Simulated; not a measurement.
# The hydrogen on a lattice site H_O in AlPO4 (P3_121) at charge 0

Wanted: the geometry of H_O at charge 0 in AlPO4 (P3_121), and the states that it brings. We take a cell of 72 host atoms with 1 O taken out and 1 H put in.

Main program and level: unnamed code; plane-wave PAW DFT, PBEsol; relaxation and single points of a defect supercell.

## Step 1: Starting point

The cell holds 72 atoms: 12 Al, 12 P, 47 O and 1 H. Its edges and angles: a = 9.958 Å, b = 9.958 Å, c = 11.022 Å, α = 90.0°, β = 90.0°, γ = 120.0°. It derives from AlPO4 (space group P3_121). Nearest the centre at fractional (0.293, 0.421, 0.450): H8 at 0.00 Å, P6 at 1.54 Å, Al19 at 1.75 Å, O10 at 2.48 Å, O13 at 2.50 Å, O18 at 2.53 Å, O31 at 2.81 Å, O16 at 2.85 Å.

The host's dielectric constants go in as inputs: (2.41, 2.41, 2.45) for the electrons alone, 4.71 with the ions, from a response run on this crystal (DFPT, PBEsol) at that run's own cell.

The cell's shortest repeat is 10.0 Å.

The total moment is held at 1 μB.

## Step 2: Relaxing the atoms, PBEsol

Each atom starts 0.05 Å or so off its site in a random direction. Forces are taken at one point at (¼, ¼, ¼). The electron count is odd, so at least one spin is unpaired; this run locks the moment at 1 μB.

File q0_M1.relax/input.yaml:

```yaml
crystal:
  lattice:
    - [9.957685, 6.0e-08, 0.0]
    - [-4.97884255, 8.62360814, 0.0]
    - [0.0, 0.0, 11.02217119]
  atoms:
    - { symbol: Al, position: [0.23358586, 0.0, 0.33333333] }
    - { symbol: Al, position: [0.0, 0.23358586, 0.66666667] }
    - { symbol: Al, position: [0.26641414, 0.26641414, 0.0] }
    - { symbol: P, position: [0.23366027, 0.0, 0.83333333] }
    - { symbol: P, position: [0.0, 0.23366027, 0.16666667] }
    - { symbol: P, position: [0.26633973, 0.26633973, 0.5] }
    - { symbol: O, position: [0.12864731, 0.20722959, 0.11620082] }
    - { symbol: H, position: [0.29277041, 0.42141772, 0.44953416] }
    - { symbol: O, position: [0.07858228, 0.37135269, 0.78286749] }
    - { symbol: O, position: [0.42141772, 0.29277041, 0.55046584] }
    - { symbol: O, position: [0.37135269, 0.07858228, 0.21713251] }
    - { symbol: O, position: [0.20722959, 0.12864731, 0.88379918] }
    - { symbol: O, position: [0.20768201, 0.14553231, 0.3975139] }
    - { symbol: O, position: [0.35446769, 0.0621497, 0.73084723] }
    - { symbol: O, position: [0.4378503, 0.29231799, 0.06418056] }
    - { symbol: O, position: [0.0621497, 0.35446769, 0.26915277] }
    - { symbol: O, position: [0.29231799, 0.4378503, 0.93581944] }
    - { symbol: O, position: [0.14553231, 0.20768201, 0.6024861] }
    - { symbol: Al, position: [0.23358586, 0.5, 0.33333333] }
    - { symbol: Al, position: [0.0, 0.73358586, 0.66666667] }
    - { symbol: Al, position: [0.26641414, 0.76641414, 0.0] }
    - { symbol: P, position: [0.23366027, 0.5, 0.83333333] }
    - { symbol: P, position: [0.0, 0.73366027, 0.16666667] }
    - { symbol: P, position: [0.26633973, 0.76633973, 0.5] }
    - { symbol: O, position: [0.12864731, 0.70722959, 0.11620082] }
    - { symbol: O, position: [0.29277041, 0.92141772, 0.44953416] }
    - { symbol: O, position: [0.07858228, 0.87135269, 0.78286749] }
    - { symbol: O, position: [0.42141772, 0.79277041, 0.55046584] }
    - { symbol: O, position: [0.37135269, 0.57858228, 0.21713251] }
    - { symbol: O, position: [0.20722959, 0.62864731, 0.88379918] }
    - { symbol: O, position: [0.20768201, 0.64553231, 0.3975139] }
    - { symbol: O, position: [0.35446769, 0.5621497, 0.73084723] }
    - { symbol: O, position: [0.4378503, 0.79231799, 0.06418056] }
    - { symbol: O, position: [0.0621497, 0.85446769, 0.26915277] }
    - { symbol: O, position: [0.29231799, 0.9378503, 0.93581944] }
    - { symbol: O, position: [0.14553231, 0.70768201, 0.6024861] }
    - { symbol: Al, position: [0.73358586, 0.0, 0.33333333] }
    - { symbol: Al, position: [0.5, 0.23358586, 0.66666667] }
    - { symbol: Al, position: [0.76641414, 0.26641414, 0.0] }
    - { symbol: P, position: [0.73366027, 0.0, 0.83333333] }
    - { symbol: P, position: [0.5, 0.23366027, 0.16666667] }
    - { symbol: P, position: [0.76633973, 0.26633973, 0.5] }
    - { symbol: O, position: [0.62864731, 0.20722959, 0.11620082] }
    - { symbol: O, position: [0.79277041, 0.42141772, 0.44953416] }
    - { symbol: O, position: [0.57858228, 0.37135269, 0.78286749] }
    - { symbol: O, position: [0.92141772, 0.29277041, 0.55046584] }
    - { symbol: O, position: [0.87135269, 0.07858228, 0.21713251] }
    - { symbol: O, position: [0.70722959, 0.12864731, 0.88379918] }
    - { symbol: O, position: [0.70768201, 0.14553231, 0.3975139] }
    - { symbol: O, position: [0.85446769, 0.0621497, 0.73084723] }
    - { symbol: O, position: [0.9378503, 0.29231799, 0.06418056] }
    - { symbol: O, position: [0.5621497, 0.35446769, 0.26915277] }
    - { symbol: O, position: [0.79231799, 0.4378503, 0.93581944] }
    - { symbol: O, position: [0.64553231, 0.20768201, 0.6024861] }
    - { symbol: Al, position: [0.73358586, 0.5, 0.33333333] }
    - { symbol: Al, position: [0.5, 0.73358586, 0.66666667] }
    - { symbol: Al, position: [0.76641414, 0.76641414, 0.0] }
    - { symbol: P, position: [0.73366027, 0.5, 0.83333333] }
    - { symbol: P, position: [0.5, 0.73366027, 0.16666667] }
    - { symbol: P, position: [0.76633973, 0.76633973, 0.5] }
    - { symbol: O, position: [0.62864731, 0.70722959, 0.11620082] }
    - { symbol: O, position: [0.79277041, 0.92141772, 0.44953416] }
    - { symbol: O, position: [0.57858228, 0.87135269, 0.78286749] }
    - { symbol: O, position: [0.92141772, 0.79277041, 0.55046584] }
    - { symbol: O, position: [0.87135269, 0.57858228, 0.21713251] }
    - { symbol: O, position: [0.70722959, 0.62864731, 0.88379918] }
    - { symbol: O, position: [0.70768201, 0.64553231, 0.3975139] }
    - { symbol: O, position: [0.85446769, 0.5621497, 0.73084723] }
    - { symbol: O, position: [0.9378503, 0.79231799, 0.06418056] }
    - { symbol: O, position: [0.5621497, 0.85446769, 0.26915277] }
    - { symbol: O, position: [0.79231799, 0.9378503, 0.93581944] }
    - { symbol: O, position: [0.64553231, 0.70768201, 0.6024861] }
  host:
    repeats: [2, 2, 1]
    atoms:
      - { symbol: Al, position: [0.46717172, 0.0, 0.33333333] }
      - { symbol: Al, position: [0.0, 0.46717172, 0.66666667] }
      # ... 16 more atoms of the perfect host
basis:
  ecutwfc: 420
  xc_grid: 2
hamiltonian:
  xc: pbesol
kpoints:
  mp_grid: { grid: [1, 1, 1], shift: [0.25, 0.25, 0.25] }
magnetization:
  spin_polarized: true
  initial_magnetization: 1
  spin_locking: { lock_magnetization: hard }
scf:
  occupations: { method: fixed }
  max_iter: 80
output:
  forces: true
  charged_corrections:
    epsilon: [2.41, 2.41, 2.45]
    static_epsilon: 4.71
    defect_position: [0.29277, 0.421418, 0.449534]
relax:
  f_tol: 0.02
  max_steps: 80
  random_displacement: { amplitude: 0.05, seed: 3589 }
checkpoint:
  write: "../q0_M1.relax.run"
  compress: false
  write_wavefunctions: true
  write_every: 100000
```

The run is started by

```
dft run input.yaml --threads 4 --pin off --max-ram 7536MiB --backend cpu --events-out ev --progress --plain --runs-dir out
```

Numbers of over 12 decimals in the logs are rounded to 6 here.

The log of the run:

```text
[... repeated set-up lines and file paths are left out, and long positions are rounded to six places ...]
Engine: dft, x86_64-unknown-linux-gnu
Pseudopotentials: kind: paw
Pseudopotential: Al, paw, valence charge 3, recommended cutoff 420 eV (normal), Al.paw
Pseudopotential: P, paw, valence charge 5, recommended cutoff 420 eV (normal), P.paw
Pseudopotential: O, paw, valence charge 6, recommended cutoff 420 eV (normal), O.paw
Pseudopotential: H, paw, valence charge 1, recommended cutoff 420 eV (normal), H.paw
Functional definition: PBEsol
  exchange = pbesol_x
  correlation = pbesol_c
Crystal: 72 atoms, lattice volume = 946.487 Å³
Basis set: ecut = 420 eV, 18493 PW (Γ), exchange–correlation on 144×144×150 points (8 copies of the dense FFT grid, shifted against one another)
Bands: 262, of which v1, the nominal top of the filled ones, is band 190 counted from 1 (189 counted from 0)
Symmetry: 1 space group operations
k-points: 1
Non-local potential: Al, projectors of the file, l = 0: 2, l = 1: 2, l = 2: 1
Non-local potential: P, projectors of the file, l = 0: 2, l = 1: 2, l = 2: 2
Non-local potential: O, projectors of the file, l = 0: 2, l = 1: 2, l = 2: 1
Non-local potential: H, projectors of the file, l = 0: 2, l = 1: 1
PAW form: soft (Blöchl's): semilocal exchange-correlation on the pseudo side does not see the compensation charge
PAW frozen core: Al, regenerated for the run's functional, and the local potential with it (the file was generated under x = pbe(κ = 0.804, μ = 0.219515), c = pbe(β = 0.066725))
PAW frozen core: P, regenerated for the run's functional, and the local potential with it (the file was generated under x = pbe(κ = 0.804, μ = 0.219515), c = pbe(β = 0.066725))
PAW frozen core: O, regenerated for the run's functional, and the local potential with it (the file was generated under x = pbe(κ = 0.804, μ = 0.219515), c = pbe(β = 0.066725))
PAW one-centre angular grid: Al, 110 points (default); XC on 64 Gauss nodes
PAW one-centre angular grid: P, 110 points (default); XC on 64 Gauss nodes
PAW one-centre angular grid: O, 110 points (default); XC on 64 Gauss nodes
PAW one-centre angular grid: H, 110 points (default); XC on 64 Gauss nodes
Initial density: superposition of atomic densities (chi_scale 0.1, normalization cell, long waves kept (reshape's long-wave potential 0.25 eV rms))
Starting moments: Σ|m| = 1 μB on 72 of 72 sites
Initial wavefunctions: pseudopotential atomic-orbital guess
Functional: x = pbesol(κ = 0.804, μ = 0.123457), c = pbesol(β = 0.046)
SCF iter   1: F=—  HF=-41648.453148 eV  |F-HF|=—  |Δ(HF+E_count)|=         —  Δρ=5.93e-2 (↑5.87e-2 ↓5.93e-2)  dr2=1.19e2  dr2_m=1.63e-1  M=1.000 μB ∫|m|=1.045 μB  β_m=0.30  ethr=3.10e-3  ⟨swp⟩=6.0  Hψ=1812  notcnv=0  defer=138
preconditioner: auto → Resta (q_TF=auto, 2.342 Å⁻¹)  ε∞=3.1  [insulator: Δε(μ)=2.443 eV  Ē_g=13.930 eV  n_scr=212 (ndim 8)  ℏωp=20.4 eV  f_vac=0.011  ε∞_Penn≈3.1]
spin=Collinear: Resta preconditioning applied to the charge; magnetization (m = ρ↑ − ρ↓) channel mixes plain (no charge-response kernel on spin).
SCF iter   2: F=—  HF=-41620.052627 eV  |F-HF|=—  |Δ(HF+E_count)|=    2.84e1  Δρ=2.82e-2 (↑2.80e-2 ↓2.82e-2)  dr2=2.66e1  dr2_m=8.17e-2  M=1.000 μB ∫|m|=1.032 μB  β_m=0.42  ethr=3.10e-3  ⟨swp⟩=3.0  Hψ=938  notcnv=0  defer=139
SCF iter   3: F=—  HF=-41613.587981 eV  |F-HF|=—  |Δ(HF+E_count)|=    6.46e0  Δρ=1.22e-2 (↑1.22e-2 ↓1.21e-2)  dr2=2.80e0  dr2_m=1.40e-2  M=1.000 μB ∫|m|=1.067 μB  β_m=0.68  ethr=3.10e-3  ⟨swp⟩=3.0  Hψ=810  notcnv=0  defer=141
SCF iter   4: F=—  HF=-41613.407120 eV  |F-HF|=—  |Δ(HF+E_count)|=   1.81e-1  Δρ=1.39e-3 (↑1.39e-3 ↓1.33e-3)  dr2=6.60e-2  dr2_m=2.60e-4  M=1.000 μB ∫|m|=1.060 μB  β_m=0.73  ethr=7.40e-4  ⟨swp⟩=3.5  Hψ=674  notcnv=0  defer=141
SCF iter   5: F=—  HF=-41613.457322 eV  |F-HF|=—  |Δ(HF+E_count)|=   5.02e-2  Δρ=7.45e-4 (↑7.45e-4 ↓7.42e-4)  dr2=1.64e-2  dr2_m=7.52e-5  M=1.000 μB ∫|m|=1.044 μB  β_m=0.74  ethr=1.74e-5  ⟨swp⟩=3.5  Hψ=866  notcnv=0  defer=141
SCF iter   6: F=—  HF=-41613.469349 eV  |F-HF|=—  |Δ(HF+E_count)|=   1.20e-2  Δρ=3.11e-4 (↑3.11e-4 ↓3.02e-4)  dr2=2.72e-3  dr2_m=4.97e-6  M=1.000 μB ∫|m|=1.040 μB  β_m=0.77  ethr=4.33e-6  ⟨swp⟩=3.0  Hψ=794  notcnv=0  defer=141
SCF iter   7: F=—  HF=-41613.470485 eV  |F-HF|=—  |Δ(HF+E_count)|=   1.14e-3  Δρ=8.34e-5 (↑8.34e-5 ↓8.20e-5)  dr2=2.51e-4  dr2_m=3.33e-7  M=1.000 μB ∫|m|=1.039 μB  β_m=0.78  ethr=7.17e-7  ⟨swp⟩=3.0  Hψ=890  notcnv=0  defer=141
SCF iter   8: F=—  HF=-41613.470742 eV  |F-HF|=—  |Δ(HF+E_count)|=   2.57e-4  Δρ=4.94e-5 (↑4.94e-5 ↓4.88e-5)  dr2=7.19e-5  dr2_m=1.27e-7  M=1.000 μB ∫|m|=1.039 μB  β_m=0.73  ethr=6.62e-8  ⟨swp⟩=3.0  Hψ=811  notcnv=0  defer=141
SCF iter   9: F=-41613.470780 eV  HF=-41613.470774 eV  |F-HF|=5.88e-6  |Δ(HF+E_count)|=   3.17e-5  Δρ=8.87e-6 (↑8.82e-6 ↓8.87e-6)  dr2=3.34e-6  dr2_m=8.77e-9  M=1.000 μB ∫|m|=1.039 μB  ethr=2.64e-9  ⟨swp⟩=3.5  Hψ=1834  notcnv=0
SCF 1 converged in 9 iterations: F = -41613.470780 eV  dr2 = 3.34e-6
  greatest PAW one-centre occupation: 0.872 electrons in one spin orbital (limit 2), on the O atom at site 9 (counted from 0), in its partial waves of l = 0
relax step   1: F+E_penalty+E_count = -41613.47077956 eV  Δ(F+E_penalty+E_count) = +0.000e0 eV  max|allowed force component| = 5.942e0 eV/Å  Δτ_max = 0.0000 Å  (9 SCF iters, dr2 threshold 1.00e-5 eV, accepted)
[... the SCF cycles and remarks between the steps are left out from here to the last step ...]
relax step   2: F+E_penalty+E_count = -41615.47641091 eV  Δ(F+E_penalty+E_count) = -2.006e0 eV  max|allowed force component| = 3.516e0 eV/Å  Δτ_max = 0.1172 Å  (6 SCF iters, dr2 threshold 1.00e-4 eV, accepted)
relax step   3: F+E_penalty+E_count = -41616.66437935 eV  Δ(F+E_penalty+E_count) = -1.188e0 eV  max|allowed force component| = 4.581e-1 eV/Å  Δτ_max = 0.1307 Å  (7 SCF iters, dr2 threshold 1.00e-4 eV, accepted)
relax step   4: F+E_penalty+E_count = -41616.71466780 eV  Δ(F+E_penalty+E_count) = -5.029e-2 eV  max|allowed force component| = 6.605e-1 eV/Å  Δτ_max = 0.1601 Å  (7 SCF iters, dr2 threshold 1.31e-5 eV, accepted)
relax step   5: F+E_penalty+E_count = -41616.75923975 eV  Δ(F+E_penalty+E_count) = -4.457e-2 eV  max|allowed force component| = 3.305e-1 eV/Å  Δτ_max = 0.2000 Å  (7 SCF iters, dr2 threshold 2.73e-5 eV, accepted)
relax step   6: F+E_penalty+E_count = -41616.76802200 eV  Δ(F+E_penalty+E_count) = -8.782e-3 eV  max|allowed force component| = 1.707e-1 eV/Å  Δτ_max = 0.0451 Å  (5 SCF iters, dr2 threshold 2.73e-5 eV, accepted)
relax step   7: F+E_penalty+E_count = -41616.77254230 eV  Δ(F+E_penalty+E_count) = -4.520e-3 eV  max|allowed force component| = 3.405e-2 eV/Å  Δτ_max = 0.0186 Å  (5 SCF iters, dr2 threshold 7.29e-6 eV, accepted)
relax step   8: F+E_penalty+E_count = -41616.77306259 eV  Δ(F+E_penalty+E_count) = -5.203e-4 eV  max|allowed force component| = 3.296e-2 eV/Å  Δτ_max = 0.0110 Å  (6 SCF iters, accepted)
relax step   9: F+E_penalty+E_count = -41616.77429410 eV  Δ(F+E_penalty+E_count) = -1.232e-3 eV  max|allowed force component| = 3.989e-2 eV/Å  Δτ_max = 0.0351 Å  (7 SCF iters, accepted)
relax step  10: F+E_penalty+E_count = -41616.77459618 eV  Δ(F+E_penalty+E_count) = -3.021e-4 eV  max|allowed force component| = 4.499e-2 eV/Å  Δτ_max = 0.0676 Å  (6 SCF iters, dr2 threshold 1.49e-6 eV, accepted)
relax step  11: F+E_penalty+E_count = -41616.77537438 eV  Δ(F+E_penalty+E_count) = -7.782e-4 eV  max|allowed force component| = 3.637e-2 eV/Å  Δτ_max = 0.0282 Å  (6 SCF iters, dr2 threshold 2.02e-6 eV, accepted)
relax step  12: F+E_penalty+E_count = -41616.77555818 eV  Δ(F+E_penalty+E_count) = -1.838e-4 eV  max|allowed force component| = 1.284e-2 eV/Å  Δτ_max = 0.0111 Å  (5 SCF iters, dr2 threshold 8.65e-7 eV, accepted)
iter 1 solved again at ethr=1.71e-11 eV; its pass at ethr=3.10e-3 eV (dr2=6.49e-8 eV) is discarded
SCF iter   1: F=—  HF=-41616.775558 eV  |F-HF|=—  |Δ(HF+E_count)|=         —  Δρ=1.30e-6 (↑1.30e-6 ↓1.22e-6)  dr2=6.46e-8  dr2_m=1.45e-9  M=1.000 μB ∫|m|=1.041 μB  β_m=0.30  ethr=1.71e-11  ⟨swp⟩=1.0  Hψ=1194  notcnv=0  defer=141
iter 2 did not close the SCF: its close was put off for a magnetic moment that had not settled (scf_convergence_deferred on its scf_iter line)
SCF iter   2: F=-41616.775558 eV  HF=-41616.775558 eV  |F-HF|=2.89e-8  |Δ(HF+E_count)|=   1.41e-8  Δρ=8.63e-7 (↑8.63e-7 ↓7.97e-7)  dr2=3.43e-8  dr2_m=8.62e-10  M=1.000 μB ∫|m|=1.041 μB  β_m=0.60  ethr=1.71e-11  ⟨swp⟩=3.5  Hψ=1070  notcnv=0
SCF iter   3: F=-41616.775558 eV  HF=-41616.775558 eV  |F-HF|=4.60e-9  |Δ(HF+E_count)|=   3.11e-8  Δρ=3.75e-7 (↑3.75e-7 ↓3.70e-7)  dr2=6.90e-9  dr2_m=8.38e-11  M=1.000 μB ∫|m|=1.041 μB  ethr=9.06e-12  ⟨swp⟩=2.0  Hψ=1161  notcnv=0
SCF 13 converged in 3 iterations: F = -41616.775558 eV  dr2 = 6.90e-9
relax step  13: F+E_penalty+E_count = -41616.77555820 eV  Δ(F+E_penalty+E_count) = -1.871e-8 eV  max|allowed force component| = 1.285e-2 eV/Å  Δτ_max = 0.0000 Å  (3 SCF iters, accepted)
NSCF: frozen V_eff on 1 k-points
the band table was solved once a step of the walk had ended and its energy, with any forces and stress, was formed, with the checks that follow a solve (2848 applications of the Hamiltonian). They found nothing against the state; [...]
SCF converged after 3 iterations
Magnetization: 1.0000 μB (190.0000 up, 189.0000 down)
Absolute magnetization: 1.0461 μB (∫|ρ↑−ρ↓|, with the PAW one-centre terms)
Spin contamination: 0.0021 ħ² per cell (⟨S²⟩ above its minimum at these occupations)
Per-site moments (μB) at R_I (Å): [(0.00142324, 0.720288), (0.00012967, 0.717746), (-4.339585119189684e-8, 0.720017), [... 69 left out ...]
Free energy (F): -41616.775558 eV
Harris-Foulkes:  -41616.775558 eV  (|F-HF|=4.60e-9)
Internal energy: -41616.775558 eV  (E = F + TS)
E sigma→0 (E₀):  -41616.775558 eV
Fermi energy:    5.578490 (↑ 5.578490, ↓ 1.917345) eV
--- Per-component energies (eV) ---
  E_band       = -1861.074672
  E_kinetic    = 9604.770421
  E_local      = -24743.406041  (includes V_loc(G=0)·N_el)
  E_nonlocal   = 2766.017909
  E_hartree    = 8947.631886
  E_xc         = -4667.685394
  E_vxc        = -5520.562882  (∫ρ·V_xc dr)
  E_paw        = -19308.735111  (= ΣΔE_a)
  E_vpaw       = -1863.273880  (= ΣTr[D̂ρ^β])
  E_aug_tail   = 0.117668  (compensation charges beyond the density's cutoff)
  E_ewald      = -14217.928249
  E_core_change = 2.441353  (= ΣΔE_core)
  E_smearing   = -0.000000  (= −TS)
  E_closure    = 0.000000  (closes the sum)
  Σ components = -41616.775558   (vs F -41616.775558, Δ=0.00e0)
--- Forces (eV/Å), atoms counted from 1 ---
  atom   1  Al    -0.00609756     0.00901794     0.00499994
  atom   2  Al     0.00336041     0.00159932    -0.00437092
  [... 3 atoms left out ...]
  atom   6  P      0.00050368     0.00105847     0.00344438
  [... 1 atom left out ...]
  atom   8  H     -0.00027994     0.01038284     0.00064872
  [... 1 atom left out ...]
  atom  10  O      0.01154291    -0.00399765     0.00106528
  [... 2 atoms left out ...]
  atom  13  O      0.00206118    -0.00707382    -0.01003625
  [... 2 atoms left out ...]
  atom  16  O     -0.00313744     0.00051138    -0.00189162
  [... 1 atom left out ...]
  atom  18  O     -0.00339710    -0.00857384     0.00962640
  atom  19  Al    -0.00177060    -0.00092195    -0.00642807
  [... 9 atoms left out ...]
  atom  29  O     -0.00095041    -0.00201319     0.00852414
  [... 1 atom left out ...]
  atom  31  O      0.00795582    -0.00874586    -0.00317191
  atom  32  O     -0.00048763     0.00462000     0.00149028
  [... 40 atoms left out ...]
  max |Σ_I F_I| component: 6.24e-5 eV/Å
--- Band table (eV) ---
  k-point 0 ↑: bands = ["-18.1524", "-18.0944", "-18.0772", "-18.0569", [... 254 left out ...] "13.3615", "13.3912", "13.4286", "13.4826"]
  k-point 0 ↓: bands = ["-18.1501", "-18.0918", "-18.0751", "-18.0543", [... 254 left out ...] "13.3813", "13.4221", "13.4595", "13.4993"]
--- Relaxed structure (13 steps of the walk, 13 accepted, 0 SCFs on fresh bases) ---
  F+E_penalty+E_count = -41616.77555820 eV   max|allowed force component| = 1.285e-2 eV/Å
  atoms:
    - { symbol: Al, position: [0.233265, 0.004220, 0.334154] }
    - { symbol: Al, position: [-0.000167, 0.228252, 0.669085] }
    [... 3 atoms left out ...]
    - { symbol: P, position: [0.266186, 0.260972, 0.509002] }
    [... 1 atom left out ...]
    - { symbol: H, position: [0.285018, 0.425291, 0.437647] }
    [... 1 atom left out ...]
    - { symbol: O, position: [0.422384, 0.277627, 0.551601] }
    [... 2 atoms left out ...]
    - { symbol: O, position: [0.204024, 0.147527, 0.399472] }
    [... 2 atoms left out ...]
    - { symbol: O, position: [0.058973, 0.360565, 0.264230] }
    [... 1 atom left out ...]
    - { symbol: O, position: [0.143058, 0.192108, 0.612675] }
    - { symbol: Al, position: [0.231182, 0.513410, 0.324087] }
    [... 9 atoms left out ...]
    - { symbol: O, position: [0.364541, 0.586928, 0.203926] }
    [... 1 atom left out ...]
    - { symbol: O, position: [0.201074, 0.656116, 0.391377] }
    - { symbol: O, position: [0.348359, 0.560360, 0.725404] }
    [... 40 atoms left out ...]
```

It took 2.8 min on 4 threads of Intel Xeon Platinum 8223CL at 3.00GHz (Skylake/Cascade Lake), shared host; peak memory 2.8 GiB.

Relaxation path:

```tsv
step	energy less that of the first step (eV)	largest force component (eV/Å)
1	0.0000	5.9425
2	-2.0056	3.5163
3	-3.1936	0.4581
4	-3.2439	0.6605
5	-3.2885	0.3305
6	-3.2972	0.1707
7	-3.3018	0.0340
8	-3.3023	0.0330
9	-3.3035	0.0399
10	-3.3038	0.0450
11	-3.3046	0.0364
12	-3.3048	0.0128
13	-3.3048	0.0128
```

The atoms that moved most (Å, from the sites as typed, ahead of the random displacement, the mean shift of all atoms taken out):

```tsv
atom	dx	dy	dz	length
O29	-0.110	0.071	-0.139	0.191
O18	0.052	-0.136	0.119	0.188
Al19	-0.091	0.114	-0.096	0.175
O31	-0.119	0.090	-0.061	0.161
H8	-0.097	0.032	-0.125	0.161
O10	0.084	-0.132	0.019	0.158
O33	0.021	0.115	-0.076	0.139
P6	0.024	-0.048	0.105	0.118
```

The largest force component ends at 0.0128 eV/Å, within the tolerance of 0.02 eV/Å. The energy fell by 3.30 eV, counted from the randomly displaced start.

Neighbours of H8 at the end:

```tsv
atom	distance (Å)
P6	1.739
Al19	1.759
O13	2.499
O10	2.761
O16	2.772
O18	2.798
O31	2.857
O29	2.929
```

(Part 1 of 2 ends here.)

[Logs are printed without paths, hosts, clocks, repeated set-up lines and the standing remarks that a program may print on its own settings, such as how far it seeks lower states.]

[Hosts, paths, dates, database ids (printed as entryN), source tags and the programs' standing remarks are cut or masked in the printed files.]

[A defect's name tells the site on which it was built; relaxed atoms can leave that site.]

[For some hosts the program warned that the k-mesh of the response run may be too coarse for force constants and the static dielectric constant; such warnings are not shown here.]
